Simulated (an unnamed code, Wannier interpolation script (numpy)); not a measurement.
# MnV: cost and accuracy of the Hall conductivities, part 2 of 2

Aim: repeat the whole chain for MnV with tighter settings, and see what each step buys.

unnamed code; PBE, plane waves, spinors with spin–orbit coupling; Wannier interpolation.

So far, spin Hall conductivity: step 4 (sums over the zone) -121.

## Step 7: Berry-phase sums

Level of this step: Wannier interpolation of PBE plane-wave DFT on spinors with spin-orbit coupling, norm-conserving fully relativistic potentials; rigid bands, intrinsic parts; majority spin along the axis (Wannier interpolation script (numpy)).

The script again builds its own model from the overlaps and sums it.

Contents of berry.in:

```
seed = w
model = projections
fermi_energy = 18.90632
temperature = 300
threads = 2
electrons = 12
moments = 0.000 -0.000 0.152  0.000 0.000 -0.059
meshes = 12 12 8  30 30 20  42 42 28
reduce_mesh = true
outer_window = 11.04 65.54
frozen_window = 11.04 21.91
subspace_iterations = 15
spread_steps = 150
start = atomic
broadening = 0.05
plane = -0.5 -0.0 -0.5  1 0 0  0 0 1
plane_points = 61
node_window = 0.2
node_mesh = 14
tight_binding_limit = true
bands_file = bands.tsv
path = 0 0 0  -0.5 0.5 0  -0.36926508 0.63073492 0  0.36926508 0.36926508 0  0 0 0  0 0 0.5
check_window = 1.5
```

Run with:

```sh
python berry.py berry.in
```

Numbers of over 12 decimals in the logs are rounded to 6 here.

The program printed:

```text
Wannier interpolation of Berry-phase quantities

 bands 88, functions 36, k-points 144 (6 6 4), neighbours 8
 states in the outer window: 60 to 71; frozen: 18 to 24
 subspace: Omega_I = 23.8912 A^2 after 15 iterations; least singular value of the projections 4.28e-02; spread descent 47 steps; share on the trial orbitals 0.9892
 total spread 38.5837 A^2
   n      centre (A)                     spread (A^2)
   1    0.0000    0.0000    0.0000     1.4484
   2    0.0000    0.0000    0.0000     1.4493
   3    0.0000    0.0000    0.0000     1.7304
   4    0.0000    0.0000    0.0000     1.7316
   5    0.0000    0.0000    0.0000     1.6732
   6    0.0000    0.0000    0.0000     1.6788
[...]
sums are averaged over 8 operations of the point group (4 with time reversal)
 Fermi level of the model for 12 electrons at 300 K: 18.9188 eV (+13 meV from the typed one)

 bands on the path within 1.5 eV of the Fermi level: miss against the run's own, r.m.s. 11.1 meV, largest 100 meV (1256 levels)
 model ready after 23 s

 anomalous Hall conductivity at the Fermi level (S/cm)
   mesh            T = 0: yz          zx          xy    |  T: yz          zx          xy       seconds   points summed
   12   12    8          0.0         0.0         6.7  |         0.0         0.0        36.7       1.9      1152
   30   30   20          0.0         0.0        30.3  |         0.0         0.0       -26.0       6.1      3888
   42   42   28          0.0         0.0        -5.6  |         0.0         0.0        47.8      13.8      9216
 mesh 12 12 8: spin Hall z:xy x:yz y:zx    -112.3    -247.5    -283.7; orbital    5793.0    3562.6    6387.1; Nernst   0.000   0.000   0.140
 mesh 30 30 20: spin Hall z:xy x:yz y:zx     -87.9    -183.2    -222.4; orbital    5912.5    3771.3    6465.8; Nernst   0.000   0.000   0.264
 mesh 42 42 28: spin Hall z:xy x:yz y:zx    -113.9    -175.5    -341.5; orbital    5918.9    3713.3    6457.7; Nernst   0.000   0.000  -0.345
 without the off-diagonal position elements, mesh 30 30 20, at T:         0.0         0.0       -25.9
 largest part removed by the averaging on the shifted mesh 12 12 8 (noise of model and mesh): ahc 10, shc 81, ohc 602

 at the Fermi level, T = 300 K: states below 12.004, density of states 1.821 /eV a cell
 anomalous Nernst conductivity yz zx xy (A/(m K)):     0.000     0.000    -0.345
 plasma energies xx yy zz (eV):    5.984    6.679    6.081
 spin moment of the model (muB):    0.000    0.000    0.087
 orbital moment about the atoms (muB):   0.0000   0.0000   0.0054
 spin Hall conductivity ((hbar/e) S/cm); rows current, columns field
   x         0.0        0.0        0.0
             0.0        0.0     -175.5
             0.0      111.6        0.0
   y         0.0        0.0      231.3
             0.0        0.0        0.0
          -341.5        0.0        0.0
   z         0.0     -113.9        0.0
           130.2        0.0        0.0
             0.0        0.0        0.0
 orbital (atom-centred) Hall conductivity ((hbar/e) S/cm); rows current, columns field
   x         0.0        0.0        0.0
             0.0        0.0     3713.3
             0.0    -6395.4        0.0
   y         0.0        0.0    -6319.7
             0.0        0.0        0.0
          6457.7        0.0        0.0
   z         0.0     5918.9        0.0
         -5785.2        0.0        0.0
             0.0        0.0        0.0
[...]
curvature map on 61 x 61 points: largest |Omega| x y z (A^2)       53.6       46.6       21.7

 touching points of neighbouring bands within 0.2 eV: 25 found (10 s; the search isn't exhaustive)
    k (fractional)              lower band  E-EF (eV)  Chern number
  -0.4342   0.4278   0.0000        9       0.146 line or unresolved
   0.4278  -0.4342   0.0000        9       0.146 line or unresolved
   0.2814  -0.1681   0.5000       15       0.129 line or unresolved
  -0.1681   0.2814   0.5000       15       0.129 line or unresolved
  -0.0459   0.1359   0.0000       13      -0.055 line or unresolved
   0.1359  -0.0459   0.0000       13      -0.055 line or unresolved
  -0.1327   0.2188   0.3680       15       0.004 line or unresolved
   0.2188  -0.1327   0.3680       15       0.004 line or unresolved
   0.0400  -0.1327   0.0000       13      -0.076 line or unresolved
  -0.1327   0.0400   0.0000       13      -0.076 line or unresolved
  -0.1267   0.0290   0.0000       13      -0.113 line or unresolved
   0.0290  -0.1267   0.0000       13      -0.113 line or unresolved
   0.1416  -0.2351   0.5000       15      -0.038 line or unresolved
  -0.2351   0.1416   0.5000       15      -0.038 line or unresolved
   0.1033   0.1033  -0.0892       13      -0.122 line or unresolved
  -0.0539  -0.2102   0.0000       15       0.181 line or unresolved
  -0.2102  -0.0539   0.0000       15       0.181 line or unresolved
  -0.0537   0.0986   0.0000       12      -0.139 line or unresolved
   0.0986  -0.0537   0.0000       12      -0.139 line or unresolved
   0.1498   0.1475   0.0000       15      -0.174 line or unresolved
   0.0267  -0.1167   0.0000       12      -0.144 line or unresolved
  -0.1167   0.0268   0.0000       12      -0.144 line or unresolved
  -0.1033  -0.1033  -0.0892       13      -0.122 line or unresolved
  -0.1033  -0.1033   0.0892       13      -0.122 line or unresolved
   0.0000   0.0000   0.4565       15       0.083 line or unresolved

 done after 66 s
```

The job ended after 66 s (2 threads of Arm Neoverse V1, shared host; peak memory 0.72 GiB; 94 s of CPU time).

The model follows the run's bands within 1.5 eV of the Fermi energy to 11 meV r.m.s. and 100 meV at worst, inside the 50 and 400 meV that were set as limits.

On the meshes from coarse to fine the Hall conductivity along the spin axis at 300 K reads 37, -26 and 48 S/cm. The last step changes it by about 154 %, so the sum is not converged.

On the meshes from coarse to fine the spin Hall component z:xy at 300 K reads -112, -88 and -114 (hbar/e) S/cm. The last step changes it by about 23 %, so the sum is not converged.

## Step 8: The state with spin–orbit coupling, the unnamed code

The chain is run anew with the cutoff, the self-consistent mesh, the Wannier mesh and the top of the frozen window raised together, so their effects aren't told apart.

Starting order: parallel moments, majority spin along (0.00, 0.00, 1.00).

Contents of input.yaml:

```yaml
crystal:
  lattice:
    - [1.439118, -2.083578, 0.0]
    - [1.439118, 2.083578, 0.0]
    - [0.0, 0.0, 3.969126]
  atoms:
    - { symbol: Mn, position: [0.0, 0.0, 0.0], spin: 3.5, spin_axis: [0.0, 0.0, 1.0] }
    - { symbol: V, position: [0.5, 0.5, 0.5] }
kpoints:
  mp_grid: { grid: [11, 11, 7] }
  band_path:
    path:
      - [0.0, 0.0, 0.0]
      - [-0.5, 0.5, 0.0]
      - [-0.369265077, 0.630734923, 0.0]
      - [0.369265077, 0.369265077, 0.0]
      - [0.0, 0.0, 0.0]
      - [0.0, 0.0, 0.5]
    npoints: 15
scf:
  occupations: { method: fermi_dirac, width: 0.05 }
  n_extra_bands: 26
  max_iter: 120
hamiltonian:
  xc: pbe
  pseudopotentials: { kind: nc_fr }
magnetization:
  noncollinear: true
  spin_orbit: true
basis:
  ecutwfc: 1310.0
output:
  write_bands: true
  eigenvalues: true
checkpoint:
  write: ck
```

Run with:

```sh
dft run input.yaml --threads 2 --pin off --max-ram 5120MiB --backend cpu --events-out ev --progress --plain --runs-dir out
```

The program printed:

```text
[...]
Crystal: 2 atoms, lattice volume = 23.803 Å³
Basis set: ecut = 1310 eV, 2571 PW (Γ)
Bands: 54, of which v1, the nominal top of the filled ones, is band 28 counted from 1 (27 counted from 0)
Symmetry: 4 space group operations + 4 with time reversal
[...]
k-points: 144 of 847 (time reversal used)
Projection manifold: j_resolved (fully-relativistic pseudo-atomic orbitals)
[...]
k-point 0: bands = [... 24 lower, 17.9825, 18.1108, 18.6096, 18.6139, 19.2683, 19.4940, 19.5150, 19.6751, ... 22 higher]
  k-point 1: bands = [... 24 lower, 18.0277, 18.1353, 18.5238, 18.5330, 19.2262, 19.2575, 19.3982, 19.5036, ... 22 higher]
  k-point 2: bands = [... 24 lower, 18.2852, 18.3173, 18.3251, 18.4390, 18.5357, 18.6499, 19.2330, 19.3873, ... 22 higher]
  k-point 143: bands = [... 24 lower, 17.8242, 17.9786, 18.7144, 18.8714, 19.4293, 19.4503, 20.2444, 20.2648, ... 22 higher]
[key lines of the parts left out:]
SCF converged after 29 iterations
Magnetization: |M| = 0.1297 μB,  M = (+0.0000, +0.0000, +0.1297) μB
Free energy (F): -4971.869880 eV
Fermi energy:    18.933957 eV
```

Wall time 5 min (2 threads); peak memory 1.2 GiB.

Read from the output:

| Quantity | Value |
| --- | --- |
| Fermi energy | 18.93 eV |
| magnetization | 0.1297 μB |

The largest moment ends at 0.19 μB, far under the largest typed one.

Against the run before, the free energy moves by -36 meV an atom.

## Step 9: Wannier functions

The Wannier step is made anew for this run.

Trial orbitals: Mn 4s, Mn 4p, Mn 3d, V 4s, V 4p and V 3d (36 spinor functions). The windows are counted from the Fermi energy of the run before: outer to 47.7 eV above it, frozen to 4.0 eV.

input.yaml, the sections that differ from step 8:

```yaml
kpoints:
  mp_grid: { grid: [11, 11, 7] }
checkpoint:
  read: ck
  post_process_only: true
output:
  wannier:
    kmesh: [7, 7, 4]
    projections:
      - { species: Mn, l: s, shell: 4 }
      - { species: Mn, l: p, shell: 4 }
      - { species: Mn, l: d, shell: 3 }
      - { species: V, l: s, shell: 4 }
      - { species: V, l: p, shell: 4 }
      - { species: V, l: d, shell: 3 }
    seedname: w
    disentanglement:
      window: [11.04, 66.66]
      frozen_window: [11.04, 22.93]
      conv_tol: 1.0e-07
      mix: 0.5
    minimise: true
    conv_tol: 1.0e-05
    max_iter: 1500
    write_tb: true
    ahc: { kmesh: [21, 21, 12], sigma_tolerance_s_per_cm: 25.0 }
# crystal, scf, hamiltonian, magnetization, basis: as in step 8
```

The program printed:

```text
Mn: the file doesn't list 4p, so it is added from the neutral free atom
V: the file doesn't list 4p, so it is added from the neutral free atom
[...]
Crystal: 2 atoms, lattice volume = 23.803 Å³
Basis set: ecut = 1310 eV, 2571 PW (Γ)
Bands: 54, of which v1, the nominal top of the filled ones, is band 28 counted from 1 (27 counted from 0)
Symmetry: 4 space group operations + 4 with time reversal
[...]
k-point 0: bands = [... 24 lower, 17.9825, 18.1108, 18.6096, 18.6139, 19.2683, 19.4940, 19.5150, 19.6751, ... 22 higher]
  k-point 1: bands = [... 24 lower, 18.0277, 18.1353, 18.5238, 18.5330, 19.2262, 19.2575, 19.3982, 19.5036, ... 22 higher]
  k-point 2: bands = [... 24 lower, 18.2852, 18.3173, 18.3251, 18.4390, 18.5357, 18.6499, 19.2330, 19.3873, ... 22 higher]
  k-point 143: bands = [... 24 lower, 17.8242, 17.9786, 18.7144, 18.8714, 19.4293, 19.4503, 20.2444, 20.2648, ... 22 higher]
[...]
[key lines of the parts left out:]
Magnetization: |M| = 0.1297 μB,  M = (+0.0000, -0.0000, +0.1297) μB
Free energy (F): -4971.869880 eV
Fermi energy:    18.933957 eV
```

Run time: 9 min. Hardware: 2 threads; peak memory 3 GiB.

Read from the output:

```
gauge-invariant spread                         : 23.90 Å²
total spread                                   : 29.18 Å²
line searches of the spread                    : 31
subspace iterations                            : 121
mean miss of frozen states between mesh points : 0.002731 eV
```

The run warns that some states missed the solver's threshold; the test on the path below shows whether that reached the model.

## Step 10: Interpolation on dense meshes

The script again builds its own model from the overlaps and sums it.

Contents of berry.in:

```
seed = w
model = projections
fermi_energy = 18.93396
temperature = 300
threads = 2
electrons = 12
moments = 0.000 0.000 0.192  -0.000 -0.000 -0.059
meshes = 14 14 8  28 28 16  42 42 24
reduce_mesh = true
outer_window = 11.04 65.39
frozen_window = 11.04 22.93
subspace_iterations = 15
spread_steps = 150
start = atomic
l_leaves_out = 2 5  # p shells of the metals
broadening = 0.05
plane = -0.5 -0.0 -0.5  1 0 0  0 0 1
plane_points = 61
node_window = 0.2
node_mesh = 14
tight_binding_limit = true
bands_file = bands.tsv
path = 0 0 0  -0.5 0.5 0  -0.36926508 0.63073492 0  0.36926508 0.36926508 0  0 0 0  0 0 0.5
check_window = 1.5
```

Run with:

```sh
python berry.py berry.in
```

The program printed:

```text
Wannier interpolation of Berry-phase quantities

 bands 88, functions 36, k-points 196 (7 7 4), neighbours 8
 states in the outer window: 60 to 70; frozen: 20 to 24
 subspace: Omega_I = 24.3104 A^2 after 15 iterations; least singular value of the projections 4.28e-02; spread descent 47 steps; share on the trial orbitals 0.9901
 total spread 39.3212 A^2
   n      centre (A)                     spread (A^2)
   1    0.0000    0.0000    0.0000     1.4887
   2    0.0000    0.0000    0.0000     1.4915
   3    0.0000    0.0000    0.0000     1.7606
   4    0.0000    0.0000    0.0000     1.7651
   5    0.0000    0.0000    0.0000     1.7356
   6    0.0000    0.0000    0.0000     1.7407
[...]
sums are averaged over 8 operations of the point group (4 with time reversal)
 Fermi level of the model for 12 electrons at 300 K: 18.9177 eV (-16 meV from the typed one)

 bands on the path within 1.5 eV of the Fermi level: miss against the run's own, r.m.s. 4.8 meV, largest 26 meV (1258 levels)
 model ready after 30 s

 anomalous Hall conductivity at the Fermi level (S/cm)
   mesh            T = 0: yz          zx          xy    |  T: yz          zx          xy       seconds   points summed
   14   14    8          0.0         0.0        67.3  |         0.0         0.0        15.8       2.5      1568
   28   28   16          0.0         0.0        43.6  |         0.0         0.0        -1.7       6.3      4116
   42   42   24          0.0         0.0        89.7  |         0.0         0.0        21.9      15.1     10192
 mesh 14 14 8: spin Hall z:xy x:yz y:zx     -84.5    -253.1    -426.7; orbital    4599.6    2737.1    5155.1; Nernst   0.000   0.000   0.580
 mesh 28 28 16: spin Hall z:xy x:yz y:zx     -99.8     -89.8    -382.5; orbital    4543.8    3010.7    5111.9; Nernst   0.000   0.000  -0.738
 mesh 42 42 24: spin Hall z:xy x:yz y:zx     -95.7    -166.9    -295.3; orbital    4562.0    2969.6    5214.6; Nernst   0.000   0.000  -0.094
 without the off-diagonal position elements, mesh 28 28 16, at T:         0.0         0.0        -1.4
 largest part removed by the averaging on the shifted mesh 14 14 8 (noise of model and mesh): ahc 10, shc 166, ohc 235

 at the Fermi level, T = 300 K: states below 12.000, density of states 1.834 /eV a cell
 anomalous Nernst conductivity yz zx xy (A/(m K)):     0.000     0.000    -0.094
 plasma energies xx yy zz (eV):    6.049    6.767    6.194
 spin moment of the model (muB):    0.000    0.000    0.115
 orbital moment about the atoms (muB):   0.0000   0.0000   0.0063
 spin Hall conductivity ((hbar/e) S/cm); rows current, columns field
   x         0.0        0.0        0.0
             0.0        0.0     -166.9
             0.0       89.1        0.0
   y         0.0        0.0      320.3
             0.0        0.0        0.0
          -295.3        0.0        0.0
   z         0.0      -95.7        0.0
           114.2        0.0        0.0
             0.0        0.0        0.0
 orbital (atom-centred) Hall conductivity ((hbar/e) S/cm); rows current, columns field
   x         0.0        0.0        0.0
             0.0        0.0     2969.6
             0.0    -4988.2        0.0
   y         0.0        0.0    -5290.2
             0.0        0.0        0.0
          5214.6        0.0        0.0
   z         0.0     4562.0        0.0
         -4589.7        0.0        0.0
             0.0        0.0        0.0
[...]
curvature map on 61 x 61 points: largest |Omega| x y z (A^2)        8.2        6.5        8.2

 touching points of neighbouring bands within 0.2 eV: 17 found (12 s; the search isn't exhaustive)
    k (fractional)              lower band  E-EF (eV)  Chern number
   0.0921  -0.0530   0.0000       12      -0.153 line or unresolved
  -0.0530   0.0921   0.0000       12      -0.153 line or unresolved
  -0.1132   0.0730   0.0000       13      -0.057 line or unresolved
   0.0730  -0.1132   0.0000       13      -0.057 line or unresolved
  -0.1298   0.0944   0.0000       13       0.049 line or unresolved
   0.0944  -0.1298   0.0000       13       0.049 line or unresolved
  -0.2937  -0.2538   0.0000       13       0.057 line or unresolved
   0.1036   0.1036   0.0833       13      -0.120 line or unresolved
  -0.1036  -0.1036   0.0833       13      -0.120 line or unresolved
  -0.0929   0.0534   0.0000       12      -0.150 line or unresolved
   0.0534  -0.0929   0.0000       12      -0.150 line or unresolved
  -0.1036  -0.1036  -0.0833       13      -0.120 line or unresolved
   0.1036   0.1036  -0.0833       13      -0.120 line or unresolved
   0.1515   0.1459   0.0000       15      -0.154 line or unresolved
   0.0000   0.0000  -0.4623       15       0.124 line or unresolved
   0.0000   0.0000   0.4623       15       0.124 line or unresolved
   0.0000   0.0000   0.4489       13      -0.105 line or unresolved

 done after 79 s
```

The job ended after 79 s (2 threads; peak memory 0.95 GiB; 1.8 min of CPU time).

The model follows the run's bands within 1.5 eV of the Fermi energy to 4.8 meV r.m.s. and 26 meV at worst, inside the 50 and 400 meV that were set as limits.

On the meshes from coarse to fine the Hall conductivity along the spin axis at 300 K reads 16, -2 and 22 S/cm. The value is small, and the last step changes it by about 24.

On the meshes from coarse to fine the spin Hall component z:xy at 300 K reads -84, -100 and -96 (hbar/e) S/cm. The last step changes it by about 4 %.

## Step 11: Trends

```
                                run  spin Hall conductivity ((hbar/e) S/cm)  miss along the path near the Fermi energy, r.m.s. (eV)  core-minutes
   910 eV, SCF 7×7×4, Wannier 5×5×3                                    -121                                                  0.0384           7.5
  1040 eV, SCF 9×9×5, Wannier 6×6×4                                    -114                                                  0.0111            18
1310 eV, SCF 11×11×7, Wannier 7×7×4                                     -96                                                 0.00484            31
```

## Step 12: Summary of results

| Quantity | Value |
| --- | --- |
| spin Hall conductivity z:xy, 910 eV, SCF 7×7×4, Wannier 5×5×3 | -121 (hbar/e) S/cm |
| spin Hall conductivity z:xy, 1040 eV, SCF 9×9×5, Wannier 6×6×4 | -114 (hbar/e) S/cm, in doubt |
| spin Hall conductivity z:xy, 1310 eV, SCF 11×11×7, Wannier 7×7×4 | -96 (hbar/e) S/cm, in doubt |

From the first to the last of the runs compared the spin Hall conductivity goes from -121 to -96 (hbar/e) S/cm, at 4.1 times the cost; the last two runs differ by about 18, less than the last mesh step of their own sums (26), so at the Fermi energy no effect of these settings is shown. In doubt for 1040 eV, SCF 9×9×5, Wannier 6×6×4: the Hall value (not converged in the mesh) and the spin Hall value (not converged in the mesh; on the coarsest mesh the averaging over the point group removed a part that isn't small against it). In doubt for 1310 eV, SCF 11×11×7, Wannier 7×7×4: the Hall value (not converged in the mesh) and the spin Hall value (on the coarsest mesh the averaging over the point group removed a part that isn't small against it). The key l_leaves_out is set in some of the runs alone, so the orbital Hall values in their logs rest on different operators. Some of the Wannier steps also ran the program's own minimisation, which adds to their cost and isn't used in the sums. The runs did not all end in the same magnetic state: non-magnetic (910 eV, SCF 7×7×4, Wannier 5×5×3), weakly magnetic (1040 eV, SCF 9×9×5, Wannier 6×6×4) and weakly magnetic (1310 eV, SCF 11×11×7, Wannier 7×7×4). Only the intrinsic part is computed; wherever there are carriers, scattering adds side-jump and skew parts of either sign. The cell comes from a database of computed structures and need not be a phase that has been made.

[Logs and program files are shortened in this print: banners, set-up blocks, solver, clock and traceback lines can be left out without a mark of their own.]

[Logs are printed without paths, hosts, clocks, repeated set-up lines and the standing remarks that a program may print on its own settings, such as how far it seeks lower states.]

[Hosts, paths, dates, database ids (printed as entryN), source tags and the programs' standing remarks are cut or masked in the printed files.]

[Where a cell is said to come from a database of computed structures, the database is the Materials Project.]

[Lattice constants of own cells that a recipe calls measured were typed without a cited source.]
